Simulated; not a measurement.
# VRu (Pm-3m): Grüneisen parameters, part 2 of 2

Does VRu (Pm-3m) expand much on heating, by its phonons?

DFT PBEsol, scalar-relativistic, plane waves, PAW; PAW set soft_1.

So far, highest frequency on the path or at a solved wavevector (cm⁻¹): step 2 (phonons on a q mesh) 271; step 4 (phonons at the other volume, volume ratio 0.97) 293.

### 6. Phonons at the other volume, volume ratio 1.03

The phonons are repeated at this volume on the same k and q meshes.

input.yaml

```yaml
crystal:
  lattice:
    - [3.0006369238, 0.0, 0.0]
    - [0.0, 3.0006369238, 0.0]
    - [0.0, 0.0, 3.0006369238]
  atoms:
    - { symbol: V, position: [0.5, 0.5, 0.5] }
    - { symbol: Ru, position: [0.0, 0.0, 0.0] }
kpoints:
  mp_grid: { grid: [16, 16, 16] }
hamiltonian:
  xc: pbesol
  pseudopotentials: { kind: paw, paw: { folder: soft_1 }, xc_functional: pbe }
scf:
  occupations: { method: gaussian, width: 0.15 }
output:
  eigenvalues: true
phonons:
  method: dfpt
  qmesh: [4, 4, 4]
  temperatures: { t_max: 1000, t_step: 50 }
  qpath:
    path:
      - [[0.0, 0.0, 0.0], [0.0, 0.5, 0.0], [0.5, 0.5, 0.0], [0.0, 0.0, 0.0], [0.5, 0.5, 0.5], [0.0, 0.5, 0.0]]
      - [[0.5, 0.5, 0.5], [0.5, 0.5, 0.0]]
    npoints: 10
```

Launch:

```sh
$ dft run input.yaml --threads 4 --pin off --max-ram 10240MiB --backend cpu --events-out ev --progress --plain --runs-dir out
```

Numbers of over 12 decimals in the logs are rounded to 6 here.

Log:

```text
[...]
Crystal: 2 atoms, lattice volume = 27.017 Å³
Basis set: ecut = 420 eV, 515 PW (Γ), exchange–correlation on 48×48×48 points (8 copies of the dense FFT grid, shifted against one another)
Bands: 19, of which v1, the nominal top of the filled ones, is band 15 counted from 1 (14 counted from 0)
Symmetry: 48 space group operations
k-points: 165 of 4096
[...]
k-point 164: bands = [... 11 lower, 18.3482, 18.3482, 18.3482, 20.7916, 20.7916, 22.1058, 22.1058, 29.9521]
[...]
ASR residual: 4.438e-5 → 0.000e0 eV/Å²; symmetrization residual: 1.235e-5 eV/Å²
  ASR residual per site (eV/Å²): 4.44e-5 1.06e-5
  Γ frequencies (cm⁻¹): 0.00 0.00 0.00 54.70 54.70 54.70
--- Phonons (arbitrary-q DFPT): 10 irreducible q on the 4×4×4 mesh ---
[...]
interpolated dispersion: 62 rows × 6 modes
[...]
[key lines of the parts left out:]
SCF converged after 12 iterations
Free energy (F): -8702.270477 eV
Fermi energy:    20.529124 eV
```

Elapsed: 9.3 min, on 4 threads of Arm Neoverse V1, shared host; peak memory 3.2 GiB; 36 min of CPU time.

This step gave:

| Property | Result |
| --- | --- |
| sum-rule residual before enforcement | 4.44e-5 eV/Å² |
| lowest frequency on the path | -80.10 cm⁻¹ |
| highest frequency on the path or at a solved wavevector | 249.4 cm⁻¹ |
| highest optical mode at the zone centre (no LO-TO term) | 54.7 cm⁻¹ |
| lowest optical zone-centre mode | 54.7 cm⁻¹ |
| lowest mode on the q mesh (acoustic modes at Γ apart) | -80.1 cm⁻¹ |

Frequencies (cm⁻¹) solved at each irreducible wavevector; negative means imaginary. Frequencies by wavevector, by row:

```csv
q in reciprocal lattice units,star,mode 1,mode 2,mode 3,mode 4,mode 5,mode 6
0 0 0,1,0,0,0,54.7,54.7,54.7
0 0 0.25,6,76.8,76.8,119,147.1,147.1,198.3
0 0 -0.5,3,89.9,89.9,157.5,187.1,187.1,228.6
0 0.25 0.25,12,23.6,61.4,88.5,131.5,194.9,209.7
0 0.25 -0.5,12,-27,49,92.4,161,232.7,246.9
0 -0.5 -0.5,3,43.6,43.6,63.4,127.3,248.9,248.9
0.25 0.25 0.25,8,-80.1,78.2,78.2,202.2,202.2,205.4
0.25 0.25 -0.5,12,-45.1,49.4,130.3,193.4,209.3,225.2
0.25 -0.5 -0.5,6,108.8,108.8,129.5,173.6,232.7,232.7
-0.5 -0.5 -0.5,1,173.1,173.1,173.1,176.7,176.7,176.7
```

The highest optical mode at the zone centre (no LO-TO term) is 54.7 cm⁻¹, -35.6 cm⁻¹ against the base run.

### 7. Grüneisen parameters

The Grüneisen parameter of a mode is minus the logarithmic change of its frequency with volume, −d ln ω / d ln V; weighted by heat capacity it gives the expansion.

Numbers from this step:

```
bulk modulus : 276.1 GPa
```

Phonon branches along the path, in cm⁻¹:

```csv
point,branch 1,branch 2,branch 3,branch 4,branch 5,branch 6
Γ,0,0,0,90,90,90
halfway,84,84,131,162,162,214
X,103,103,173,198,198,242
halfway,23,60,106,174,252,265
M,58,58,82,143,271,271
halfway,33,78,100,145,216,223
Γ,0,0,0,90,90,90
halfway,-72,87,87,220,220,222
R,187,187,187,191,191,191
halfway,-26,63,145,206,229,244
X,103,103,173,198,198,242
jump to R,187,187,187,191,191,191
halfway,119,119,145,188,252,252
M,58,58,82,143,271,271
```

The same for volume x 0.97:

```csv
point,branch 1,branch 2,branch 3,branch 4,branch 5,branch 6
Γ,0,0,0,118,118,118
X,117,117,190,209,209,255
M,70,70,98,158,293,293
Γ,0,0,0,118,118,118
R,202,202,202,206,206,206
X,117,117,190,209,209,255
R,202,202,202,206,206,206
M,70,70,98,158,293,293
```

The same for volume x 1.03:

```csv
point,branch 1,branch 2,branch 3,branch 4,branch 5,branch 6
Γ,0,0,0,55,55,55
X,90,90,158,187,187,229
M,44,44,63,127,249,249
Γ,0,0,0,55,55,55
R,173,173,173,177,177,177
X,90,90,158,187,187,229
R,173,173,173,177,177,177
M,44,44,63,127,249,249
```

The first set of phonon branches as a text plot (rows in cm⁻¹):

```
    285 |
    270 |           ******                                    ***
    254 |         ***    **                          ***     *
    239 |     ******       **              *      ***   ** **
    223 |    *               *          *** *    *******
    208 |   *    *                     *   * *  ******* * *
    192 |     *****           *      **       ****     *******
    176 |    * **  *           *     **      *    *      ***  *
    161 |  ** *  *  **    *    *            **  *  *        *  *
    145 |    *        **** **** *   *            *  *   *  * *  *
    130 | ***                  **          *         *      *
    114 | *       **            ** *     ** *     *   **     **
     99 |*   *****  **   ******* * *               *    **     *
     83 |  **      *  ***    *  * * *   *  *                  * *
     68 | *       *            *     ***           **  *       **
     52 |  *        ******    **** **                 *
     37 |**        * *    ****   * *                 **
     21 |*          *    *       *
      5 |                         *
    -10 |                 *
    -26 |                                           *
    -41 |                                **          *
    -57 |                              *
    -72 |                               *
         Γ      X      M          Γ            R        X|R     M
```

### 8. Results

- bulk modulus: 276 GPa

**Reading.** No expansion is given, because modes are imaginary at one volume or more. The highest optical mode at Γ goes from 118 to 55 cm⁻¹ as the cell grows, a Grüneisen parameter of 12.83. Branches are matched by rank, so values near crossings are rough. Some magnetic starts kept moments in single points, but the one carried on lost them, and the others were not relaxed, so the runs shown are non-magnetic; if the real compound is magnetic, its cell and modes can differ much. With no gap, or one that is small against the smearing, the frequencies hang on the k mesh and the smearing, most of all near Kohn anomalies. The phonon runs are without spin polarisation, although the cell has an odd electron count. The PAW files were made for PBE and serve the other functionals too. A phonon run warned that its eigensolver left some bands unconverged in a pass.

[Logs are printed without paths, hosts, clocks, repeated set-up lines and the standing remarks that a program may print on its own settings, such as how far it seeks lower states.]

[Hosts, paths, dates, database ids (printed as entryN), source tags and the programs' standing remarks are cut or masked in the printed files.]
